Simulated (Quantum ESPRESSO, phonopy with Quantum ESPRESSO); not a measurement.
# Grüneisen parameters and expansion of ZrO2 (Fm-3m), part 7 of 8

Wanted: mode Grüneisen parameters of ZrO2 and a free-energy fit over volumes.

Quantum ESPRESSO 7.5; DFT LDA, scalar-relativistic, plane waves, GBRV ultrasoft pseudopotentials.

So far. Step 12 (Lattice dynamics at this volume, V/V0 1.015): The time given is that of the 2 pw.x runs on displaced cells behind this step. Step 13 (Ground state at this cell, V/V0 0.985): The run ends at a pressure of 4.26 GPa.

The database entry behind the starting cell differs from later determinations by our own check (about 0.5 % short), so it need not match the best structure at ambient conditions.

## (14) Zone-centre response

In a polar crystal the Born charges and ε∞ give the long-range dipole term that a finite supercell misses. They are those of this k-mesh and were not tested on a denser one; where the gap is small they converge slowly, and the LO modes with them.

File ph.in:

```
phonons
&INPUTPH
  prefix = 'x'
  outdir = './tmp'
  fildyn = 'x.dyn'
  tr2_ph = 1.0d-18
  epsil  = .true.
/
0.000000000 0.000000000 0.000000000
```

File scf.in:

```
&CONTROL
  calculation = 'scf'
  prefix      = 'x'
  outdir      = './tmp'
  pseudo_dir  = './pseudo'
  tprnfor     = .true.
  tstress     = .true.
/
&SYSTEM
  ibrav       = 0
  nat         = 3
  ntyp        = 2
  ecutwfc     = 45.0
  ecutrho     = 270.0
  occupations = 'fixed'
  nbnd        = 14
/
&ELECTRONS
  conv_thr         = 1.0d-12
  mixing_beta      = 0.7
  electron_maxstep = 100
/
ATOMIC_SPECIES
 Zr     91.2240  Zr.upf
 O      15.9990  O.upf
CELL_PARAMETERS angstrom
     0.000000000    2.501479208    2.501479208
     2.501479208    0.000000000    2.501479208
     2.501479208    2.501479208    0.000000000
ATOMIC_POSITIONS crystal
 Zr     0.000000000   0.000000000   0.000000000
 O      0.250000000   0.250000000   0.250000000
 O      0.750000000   0.750000000   0.750000000
K_POINTS automatic
 8 8 8 0 0 0
```

On the command line:

```
$ OMP_NUM_THREADS=1 mpirun -n 4 ph.x -nk 4 -in ph.in > ph.out
```

The program printed:

```text
[banner, memory and clock lines left out]
Program PHONON v.7.5

     ./tmp/x.save/

     IMPORTANT: XC functional enforced from input :
     Exchange-correlation= PZ
                           (   1   1   0   0   0   0   0)
     Any further DFT definition will be discarded
     Please, verify this is what you really want

     G-vector sticks info

     Check: negative core charge=   -0.000003

     negative rho (up, down):  6.439E-02 0.000E+00
     Reading collected, re-writing distributed wavefunctions in ./tmp/

     Number and degeneracy of irreps per q-point
[...]
freq (    1) =      -0.210103 [THz] =      -7.008271 [cm-1]
     freq (    2) =      -0.210103 [THz] =      -7.008271 [cm-1]
     freq (    3) =      -0.210103 [THz] =      -7.008271 [cm-1]
[...]
freq (    8) =      17.846040 [THz] =     595.279805 [cm-1]
     freq (    9) =      17.846040 [THz] =     595.279805 [cm-1]
 **************************************************************************

     Mode symmetry, O_h (m-3m)  point group:

     freq (   1-   3) =         -7.0  [cm-1]   --> T_1u G_15  G_4- I
     freq (   4-   6) =        281.7  [cm-1]   --> T_1u G_15  G_4- I
     freq (   7-   9) =        595.3  [cm-1]   --> T_2g G_25' G_5+ R
```

Run time: 78 s. Hardware: 4 MPI ranks of Arm Neoverse V2, shared host.

ε∞:

```
5.79 0.00 0.00
0.00 5.79 0.00
0.00 0.00 5.79
```

The Born charges sum to zero within 0.0038 e; the rest is removed before use. Acoustic frequencies in this log differ from zero by the error of the sum rule, which ph.x does not impose.

## (15) Forces on a displaced cell

One atom (for the harmonic constants) or a pair of atoms (for the cubic ones) is moved by a few hundredths of an ångström; the forces on all atoms give a column of force constants. The threshold is tight because the forces are small.

System of this step: ZrO2. Symmetry: Imm2, No. 44, orthorhombic system. The conventional cell has a = 7.075 Å, b = 10.006 Å, c = 7.075 Å, α = 90.00°, β = 90.00°, γ = 90.00°. Zr has 8 O at 2.15 to 2.18 Å nearest. Zr has 8 O at 2.17 Å nearest. Nearest to Zr lie 8 O at 2.17 Å. O has 4 Zr at 2.15 to 2.17 Å nearest. Farther neighbours and most contacts between anions are not listed.

File disp-00001.in:

```
&CONTROL
  calculation = 'scf'
  prefix      = 'x'
  outdir      = './tmp'
  pseudo_dir  = './pseudo'
  tprnfor     = .true.
  disk_io     = 'none'
/
&SYSTEM
  ibrav       = 0
  nat         = 24
  ntyp        = 2
  ecutwfc     = 45.0
  ecutrho     = 270.0
  occupations = 'fixed'
  nbnd        = 98
/
&ELECTRONS
  conv_thr         = 1.0d-11
  mixing_beta      = 0.7
  electron_maxstep = 100
/
ATOMIC_SPECIES
 Zr     91.2240  Zr.upf
 O      15.9990  O.upf
CELL_PARAMETERS angstrom
     0.000000000    5.002958417    5.002958417
     5.002958417    0.000000000    5.002958417
     5.002958417    5.002958417    0.000000000
ATOMIC_POSITIONS crystal
 Zr     0.002826755   0.000000000   0.000000000
 Zr     0.500000000   0.000000000   0.000000000
 Zr     0.000000000   0.500000000   0.000000000
 Zr     0.500000000   0.500000000   0.000000000
 Zr     0.000000000   0.000000000   0.500000000
 Zr     0.500000000   0.000000000   0.500000000
 Zr     0.000000000   0.500000000   0.500000000
 Zr     0.500000000   0.500000000   0.500000000
 O      0.125000000   0.125000000   0.125000000
 O      0.625000000   0.125000000   0.125000000
 O      0.125000000   0.625000000   0.125000000
 O      0.625000000   0.625000000   0.125000000
 O      0.125000000   0.125000000   0.625000000
 O      0.625000000   0.125000000   0.625000000
 O      0.125000000   0.625000000   0.625000000
 O      0.625000000   0.625000000   0.625000000
 O      0.375000000   0.375000000   0.375000000
 O      0.875000000   0.375000000   0.375000000
 O      0.375000000   0.875000000   0.375000000
 O      0.875000000   0.875000000   0.375000000
 O      0.375000000   0.375000000   0.875000000
 O      0.875000000   0.375000000   0.875000000
 O      0.375000000   0.875000000   0.875000000
 O      0.875000000   0.875000000   0.875000000
K_POINTS automatic
 3 3 3 0 0 0
```

On the command line:

```
$ OMP_NUM_THREADS=1 mpirun -n 2 pw.x -nk 2 -in disp-00001.in > disp-00001.out
```

The program printed:

```text
[banner, memory and clock lines left out]
Program PWSCF v.7.5

     Message from routine setup:
     using ibrav=0 with symmetry is DISCOURAGED, use correct ibrav instead

     G-vector sticks info

     bravais-lattice index     =            0
     lattice parameter (alat)  =      13.3703  a.u.
     unit-cell volume          =    1690.0801 (a.u.)^3
     number of atoms/cell      =           24
     number of atomic types    =            2
     number of electrons       =       192.00
[...]
atom    1 type  1   force =     0.00000000   -0.00900969   -0.00900969
     atom    2 type  1   force =    -0.00000000    0.00513658    0.00513658
     atom    3 type  1   force =     0.00251894   -0.00254484    0.00261649
[...]
atom   23 type  2   force =     0.00010688    0.00072599    0.00072599
     atom   24 type  2   force =    -0.00028971    0.00052172    0.00052172

     Total force =     0.017504     Total SCF correction =     0.000005
     Message from routine punch:
     Nothing written, as per user request (disk_io='none')
[key lines of the parts left out:]
!    total energy              =   -1314.86948491 Ry
convergence has been achieved in  17 iterations
```

The job ended after 3.1 min (2 MPI ranks).

## (16) Phonons, V/V0 0.985

This step: DFT LDA, scalar-relativistic, plane waves, GBRV ultrasoft pseudopotentials (phonopy with Quantum ESPRESSO 4.10.0 / 7.5).

Run time: 3.9 min. Hardware: 4 threads.

The lowest frequency on the path is -178 cm⁻¹, so the cell is unstable here and gives no valid free energy. The highest zone-centre mode (no LO–TO term) moved by +2.3 % for a volume change of -1.5 %.

The time given is that of the 2 pw.x runs on displaced cells behind this step.

## (17) Ground state at this cell, V/V0 1.03

A tight ground state at this cell gives the energy of this member; its pressure is the stress at this cutoff, which can carry an offset from the finite basis.

This step: DFT LDA, scalar-relativistic, plane waves, GBRV ultrasoft pseudopotentials (Quantum ESPRESSO 7.5).

System of this step: ZrO2. It takes space group Fm-3m (No. 225, cubic). The conventional cell has a = 5.078 Å, b = 5.078 Å, c = 5.078 Å, α = 90.00°, β = 90.00°, γ = 90.00°. Zr has 8 O at 2.20 Å nearest. Nearest to O lie 4 Zr at 2.20 Å. Farther neighbours and most contacts between anions are not listed.

scf.in: that of step 14 with these lines changed.

```diff
@@ -26,5 +26,5 @@
 CELL_PARAMETERS angstrom
-     0.000000000    2.501479208    2.501479208
-     2.501479208    0.000000000    2.501479208
-     2.501479208    2.501479208    0.000000000
+     0.000000000    2.539006984    2.539006984
+     2.539006984    0.000000000    2.539006984
+     2.539006984    2.539006984    0.000000000
 ATOMIC_POSITIONS crystal
```

On the command line:

```
$ OMP_NUM_THREADS=1 mpirun -n 4 pw.x -nk 4 -in scf.in > scf.out
```

The program printed:

```text
[banner, memory and clock lines left out]
Program PWSCF v.7.5

     Message from routine setup:
     using ibrav=0 with symmetry is DISCOURAGED, use correct ibrav instead

     G-vector sticks info

     bravais-lattice index     =            0
     lattice parameter (alat)  =       6.7854  a.u.
     unit-cell volume          =     220.9115 (a.u.)^3
     number of atoms/cell      =            3
     number of atomic types    =            2
     number of electrons       =        24.00
[...]
atom    3 type  2   force =     0.00000000   -0.00000000    0.00000000

     Total force =     0.000000     Total SCF correction =     0.000000

     Computing stress (Cartesian axis) and pressure

     negative rho (up, down):  6.478E-02 0.000E+00
          total   stress  (Ry/bohr**3)                   (kbar)     P=      -74.89
[...]
-0.00000000  -0.00050911   0.00000000           -0.00      -74.89        0.00
   0.00000000   0.00000000  -0.00050911            0.00        0.00      -74.89

     XML data file, charge density, pseudopotentials, collected wavefunctions
[key lines of the parts left out:]
!    total energy              =    -164.35762072 Ry
convergence has been achieved in  16 iterations
```

The job ended after 4.5 s (4 MPI ranks; 18 s of CPU time).

The run ends at a pressure of -7.49 GPa.

## (18) Born charges and dielectric tensor

In a polar crystal the Born charges and ε∞ give the long-range dipole term that a finite supercell misses. They are those of this k-mesh and were not tested on a denser one; where the gap is small they converge slowly, and the LO modes with them.

ph.in is that of step 14.

scf.in is that of step 17.

On the command line:

```
$ OMP_NUM_THREADS=1 mpirun -n 4 ph.x -nk 4 -in ph.in > ph.out
```

The program printed:

```text
[banner, memory and clock lines left out]
Program PHONON v.7.5

     ./tmp/x.save/

     IMPORTANT: XC functional enforced from input :
     Exchange-correlation= PZ
                           (   1   1   0   0   0   0   0)
     Any further DFT definition will be discarded
     Please, verify this is what you really want

     G-vector sticks info

     Check: negative core charge=   -0.000004

     negative rho (up, down):  6.478E-02 0.000E+00
     Reading collected, re-writing distributed wavefunctions in ./tmp/

     Number and degeneracy of irreps per q-point
[...]
freq (    1) =      -0.228294 [THz] =      -7.615076 [cm-1]
     freq (    2) =      -0.228294 [THz] =      -7.615076 [cm-1]
     freq (    3) =      -0.228294 [THz] =      -7.615076 [cm-1]
[...]
freq (    8) =      16.666445 [THz] =     555.932759 [cm-1]
     freq (    9) =      16.666445 [THz] =     555.932759 [cm-1]
 **************************************************************************

     Mode symmetry, O_h (m-3m)  point group:

     freq (   1-   3) =         -7.6  [cm-1]   --> T_1u G_15  G_4- I
     freq (   4-   6) =        231.0  [cm-1]   --> T_1u G_15  G_4- I
     freq (   7-   9) =        555.9  [cm-1]   --> T_2g G_25' G_5+ R
```

Run time: 75 s. Hardware: 4 MPI ranks.

ε∞:

```
5.84 0.00 0.00
0.00 5.84 0.00
0.00 0.00 5.84
```

The Born charges sum to zero within 0.0038 e; the rest is removed before use. Acoustic frequencies in this log differ from zero by the error of the sum rule, which ph.x does not impose.

## (19) A displaced supercell

One atom (for the harmonic constants) or a pair of atoms (for the cubic ones) is moved by a few hundredths of an ångström; the forces on all atoms give a column of force constants. The threshold is tight because the forces are small.

System of this step: ZrO2. The structure is orthorhombic, space group Imm2 (No. 44). Conventional cell: a = 7.181 Å, b = 10.156 Å, c = 7.181 Å, α = 90.00°, β = 90.00°, γ = 90.00°. Nearest to Zr lie 8 O at 2.18 to 2.22 Å. Zr has 8 O at 2.20 Å nearest. Nearest to Zr lie 8 O at 2.20 Å. Nearest to O lie 4 Zr at 2.18 to 2.20 Å. Farther neighbours and most contacts between anions are not listed.

disp-00001.in: that of step 15 with these lines changed.

```diff
@@ -26,7 +26,7 @@
 CELL_PARAMETERS angstrom
-     0.000000000    5.002958417    5.002958417
-     5.002958417    0.000000000    5.002958417
-     5.002958417    5.002958417    0.000000000
+     0.000000000    5.078013969    5.078013969
+     5.078013969    0.000000000    5.078013969
+     5.078013969    5.078013969    0.000000000
 ATOMIC_POSITIONS crystal
- Zr     0.002826755   0.000000000   0.000000000
+ Zr     0.002784974   0.000000000   0.000000000
  Zr     0.500000000   0.000000000   0.000000000
```

On the command line:

```
$ OMP_NUM_THREADS=1 mpirun -n 2 pw.x -nk 2 -in disp-00001.in > disp-00001.out
```

The program printed:

```text
[banner, memory and clock lines left out]
Program PWSCF v.7.5

     Message from routine setup:
     using ibrav=0 with symmetry is DISCOURAGED, use correct ibrav instead

     G-vector sticks info

     bravais-lattice index     =            0
     lattice parameter (alat)  =      13.5709  a.u.
     unit-cell volume          =    1767.2918 (a.u.)^3
     number of atoms/cell      =           24
     number of atomic types    =            2
     number of electrons       =       192.00
[...]
atom    1 type  1   force =    -0.00000000   -0.00739501   -0.00739501
     atom    2 type  1   force =    -0.00000000    0.00482718    0.00482718
     atom    3 type  1   force =     0.00236373   -0.00242162    0.00246271
[...]
atom   23 type  2   force =     0.00050166    0.00035364    0.00035364
     atom   24 type  2   force =    -0.00065063    0.00017729    0.00017729

     Total force =     0.015400     Total SCF correction =     0.000005
     Message from routine punch:
     Nothing written, as per user request (disk_io='none')
[key lines of the parts left out:]
!    total energy              =   -1314.86074044 Ry
convergence has been achieved in  17 iterations
```

Run time: 3.3 min. Hardware: 2 MPI ranks.

## (20) Phonons, V/V0 1.03

This step: DFT LDA, scalar-relativistic, plane waves, GBRV ultrasoft pseudopotentials (phonopy with Quantum ESPRESSO 4.10.0 / 7.5).

Run time: 4.2 min. Hardware: 4 threads; 15 min of CPU time.

Phonopy, LO-TO term from ph.x's tensors. The phonon branches at the labelled points (cm⁻¹):

```
    point  branch 1  branch 2  branch 3  branch 4  branch 5  branch 6  branch 7  branch 8  branch 9
        Γ         0         0         0       232       232       556       556       556       642
  halfway        91        91       252       269       269       375       554       554       656
        X      -213       122       122       293       293       347       540       540       668
  halfway      -183       123       144       299       301       339       536       544       660
        U       -59       126       188       285       326       345       522       555       638
jump to K       -59       126       188       285       326       345       522       555       638
  halfway       122       123       209       257       388       468       475       569       609
        Γ         0         0         0       232       232       556       556       556       642
  halfway       103       103       176       319       319       520       520       526       609
        L       114       114       244       385       385       492       492       500       571
  halfway       121       193       238       286       300       433       479       586       592
        W       123       159       172       248       248       451       451       607       610
  halfway      -150       122       166       265       312       358       518       561       651
        X      -213       122       122       293       293       347       540       540       668
```

The phonon branches as a text plot (rows in cm⁻¹):

```
    650 |******************        ********                 *****
    613 |                  ***  ***        ****        *****
    576 |                  ********            ********     **
    540 |******************        **********     ***         ***
    503 |  **              *     **         **********      **
    466 |    *              **  *                 **  ******
    430 |                     **                    *****  *
    393 |     **            **  *               ****        *
    356 |          ***** ***                 ***    **       ****
    319 |         *    ****      **         *        *       ***
    283 |     *************        **      *          **   ******
    246 |*******           ****************     ***********
    209 |    *             ***  *            ***      ***  **
    173 |               ***   ** **         *        *   **  *
    136 |  **      **************  **      *      ***************
     99 |     *****              ****    ************
     63 | ****                     ***  ***
     26 | *                          *  *                   *
    -11 |*                            **
    -48 |                 *
    -84 |
   -121 |                *
   -158 |          **   *                                    *
   -194 |            ***                                      ***
         Γ           X  U|K            Γ         L        W     X
```

The lowest frequency on the path is -213 cm⁻¹, so the cell is unstable here and gives no valid free energy. The highest zone-centre mode (no LO–TO term) moved by -4.4 % for a volume change of +3.0 %.

The time given is that of the 2 pw.x runs on displaced cells behind this step.

## (21) Self-consistent run, V/V0 0.97

A tight ground state at this cell gives the energy of this member; its pressure is the stress at this cutoff, which can carry an offset from the finite basis.

This step: DFT LDA, scalar-relativistic, plane waves, GBRV ultrasoft pseudopotentials (Quantum ESPRESSO 7.5).

System of this step: ZrO2. The structure is cubic, space group Fm-3m (No. 225). Conventional cell: a = 4.977 Å, b = 4.977 Å, c = 4.977 Å, α = 90.00°, β = 90.00°, γ = 90.00°. Nearest to Zr lie 8 O at 2.16 Å. Nearest to O lie 4 Zr at 2.16 Å. Farther neighbours and most contacts between anions are not listed.

scf.in: that of step 18 with these lines changed.

```diff
@@ -26,5 +26,5 @@
 CELL_PARAMETERS angstrom
-     0.000000000    2.539006984    2.539006984
-     2.539006984    0.000000000    2.539006984
-     2.539006984    2.539006984    0.000000000
+     0.000000000    2.488716337    2.488716337
+     2.488716337    0.000000000    2.488716337
+     2.488716337    2.488716337    0.000000000
 ATOMIC_POSITIONS crystal
```

On the command line:

```
$ OMP_NUM_THREADS=1 mpirun -n 4 pw.x -nk 4 -in scf.in > scf.out
```

The program printed:

```text
[banner, memory and clock lines left out]
Program PWSCF v.7.5

     Message from routine setup:
     using ibrav=0 with symmetry is DISCOURAGED, use correct ibrav instead

     G-vector sticks info

     bravais-lattice index     =            0
     lattice parameter (alat)  =       6.6510  a.u.
     unit-cell volume          =     208.0428 (a.u.)^3
     number of atoms/cell      =            3
     number of atomic types    =            2
     number of electrons       =        24.00
[...]
atom    3 type  2   force =     0.00000000    0.00000000    0.00000000

     Total force =     0.000000     Total SCF correction =     0.000000

     Computing stress (Cartesian axis) and pressure

     negative rho (up, down):  6.422E-02 0.000E+00
          total   stress  (Ry/bohr**3)                   (kbar)     P=       88.28
[...]
0.00000000   0.00060009   0.00000000            0.00       88.28        0.00
   0.00000000   0.00000000   0.00060009            0.00        0.00       88.28

     XML data file, charge density, pseudopotentials, collected wavefunctions
[key lines of the parts left out:]
!    total energy              =    -164.35725289 Ry
convergence has been achieved in  12 iterations
```

Wall time 3.8 s (4 MPI ranks); 15 s of CPU time.

The run ends at a pressure of 8.83 GPa.

(Part 7 of 8 ends here.)

[Logs are printed without paths, hosts, clocks, repeated set-up lines and the standing remarks that a program may print on its own settings, such as how far it seeks lower states.]

[Hosts, paths, dates, database ids (printed as entryN), source tags and the programs' standing remarks are cut or masked in the printed files.]

[A step with changed settings may run another functional than the one named; its input shows which.]

[Of the runs on displaced cells, only some may be shown.]
